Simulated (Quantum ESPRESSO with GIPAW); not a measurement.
# PF5: reducing one 19F shielding tensor by hand

A GIPAW calculation (PBEsol, plane-wave PAW, Quantum ESPRESSO with GIPAW in a patched development version; no macroscopic shape term) gives this shielding tensor, in ppm and Cartesian axes, for one F site of PF5 (atom 3; bound to P; site symmetry mm2):

```
    255.90       81.99        0.00
     81.99      161.23        0.00
      0.00        0.00      156.61
```

The cell is the P6_3/mmc form of a database entry, atoms relaxed, static and at 0 K.

**Task.** Find the isotropic shielding, the principal values, span and skew, and the reduced anisotropy and asymmetry.

1. The isotropic value is a third of the trace: (255.90 + 161.23 + 156.61) / 3 = 191.2 ppm.

2. Line positions depend to first order on the symmetric part alone, (σ + σᵀ)/2, which here differs from the tensor by rounding at most. Less the isotropic value it is

```
     64.65       81.99        0.00
     81.99      -30.02        0.00
      0.00        0.00      -34.64
```

3. For this traceless matrix D, let p = tr(D²)/6 = 3288 and q = det(D)/2 = 150029. With φ = arccos(q / p^(3/2)) / 3 = 12.42°, the eigenvalues are 2√p cos(φ + 120°·m): 112.0, -34.6 and -77.4. So σ11 = 113.9, σ22 = 156.6 and σ33 = 303.2 ppm.

4. Span Ω = σ33 − σ11 = 189.3 ppm. Skew κ = 3(σ_iso − σ22)/Ω = 0.55.

5. In the Haeberlen order, zz is the value farthest from σ_iso (303.2), yy the nearest (156.6). The reduced anisotropy is σ_zz − σ_iso = 112.0 ppm and η = (σ_yy − σ_xx)/(σ_zz − σ_iso) = 0.38.

6. From the shielding alone, a static powder pattern of a rigid site is 189.3 ppm wide, with its peak 146.6 ppm from the most shielded edge; dipolar couplings among these abundant spins would blur it.

Wall times in the study that this comes from, which may hold more runs than are used here (PBEsol, PF5, 12 atoms, k-mesh 3×3×3, cutoff 55 Ry), all on 4 MPI ranks of Arm Neoverse V1, shared host:

| program | run | wall time |
| --- | --- | --- |
| Quantum ESPRESSO's pw.x | SCF | 29 s |
| Quantum ESPRESSO's gipaw.x | NMR shieldings | 3.9 min |

Each time is that of one step. Some steps read the files of earlier runs, which need not all be listed here.

[Banner, clock, file and message-heading lines were taken out of the pw.x and gipaw.x logs.]

[Logs are printed without paths, hosts, clocks, repeated set-up lines and the standing remarks that a program may print on its own settings, such as how far it seeks lower states.]

[Hosts, paths, dates, database ids (printed as entryN), source tags and the programs' standing remarks are cut or masked in the printed files.]

[This study's Quantum ESPRESSO runs used a patched development version (8.0dev).]
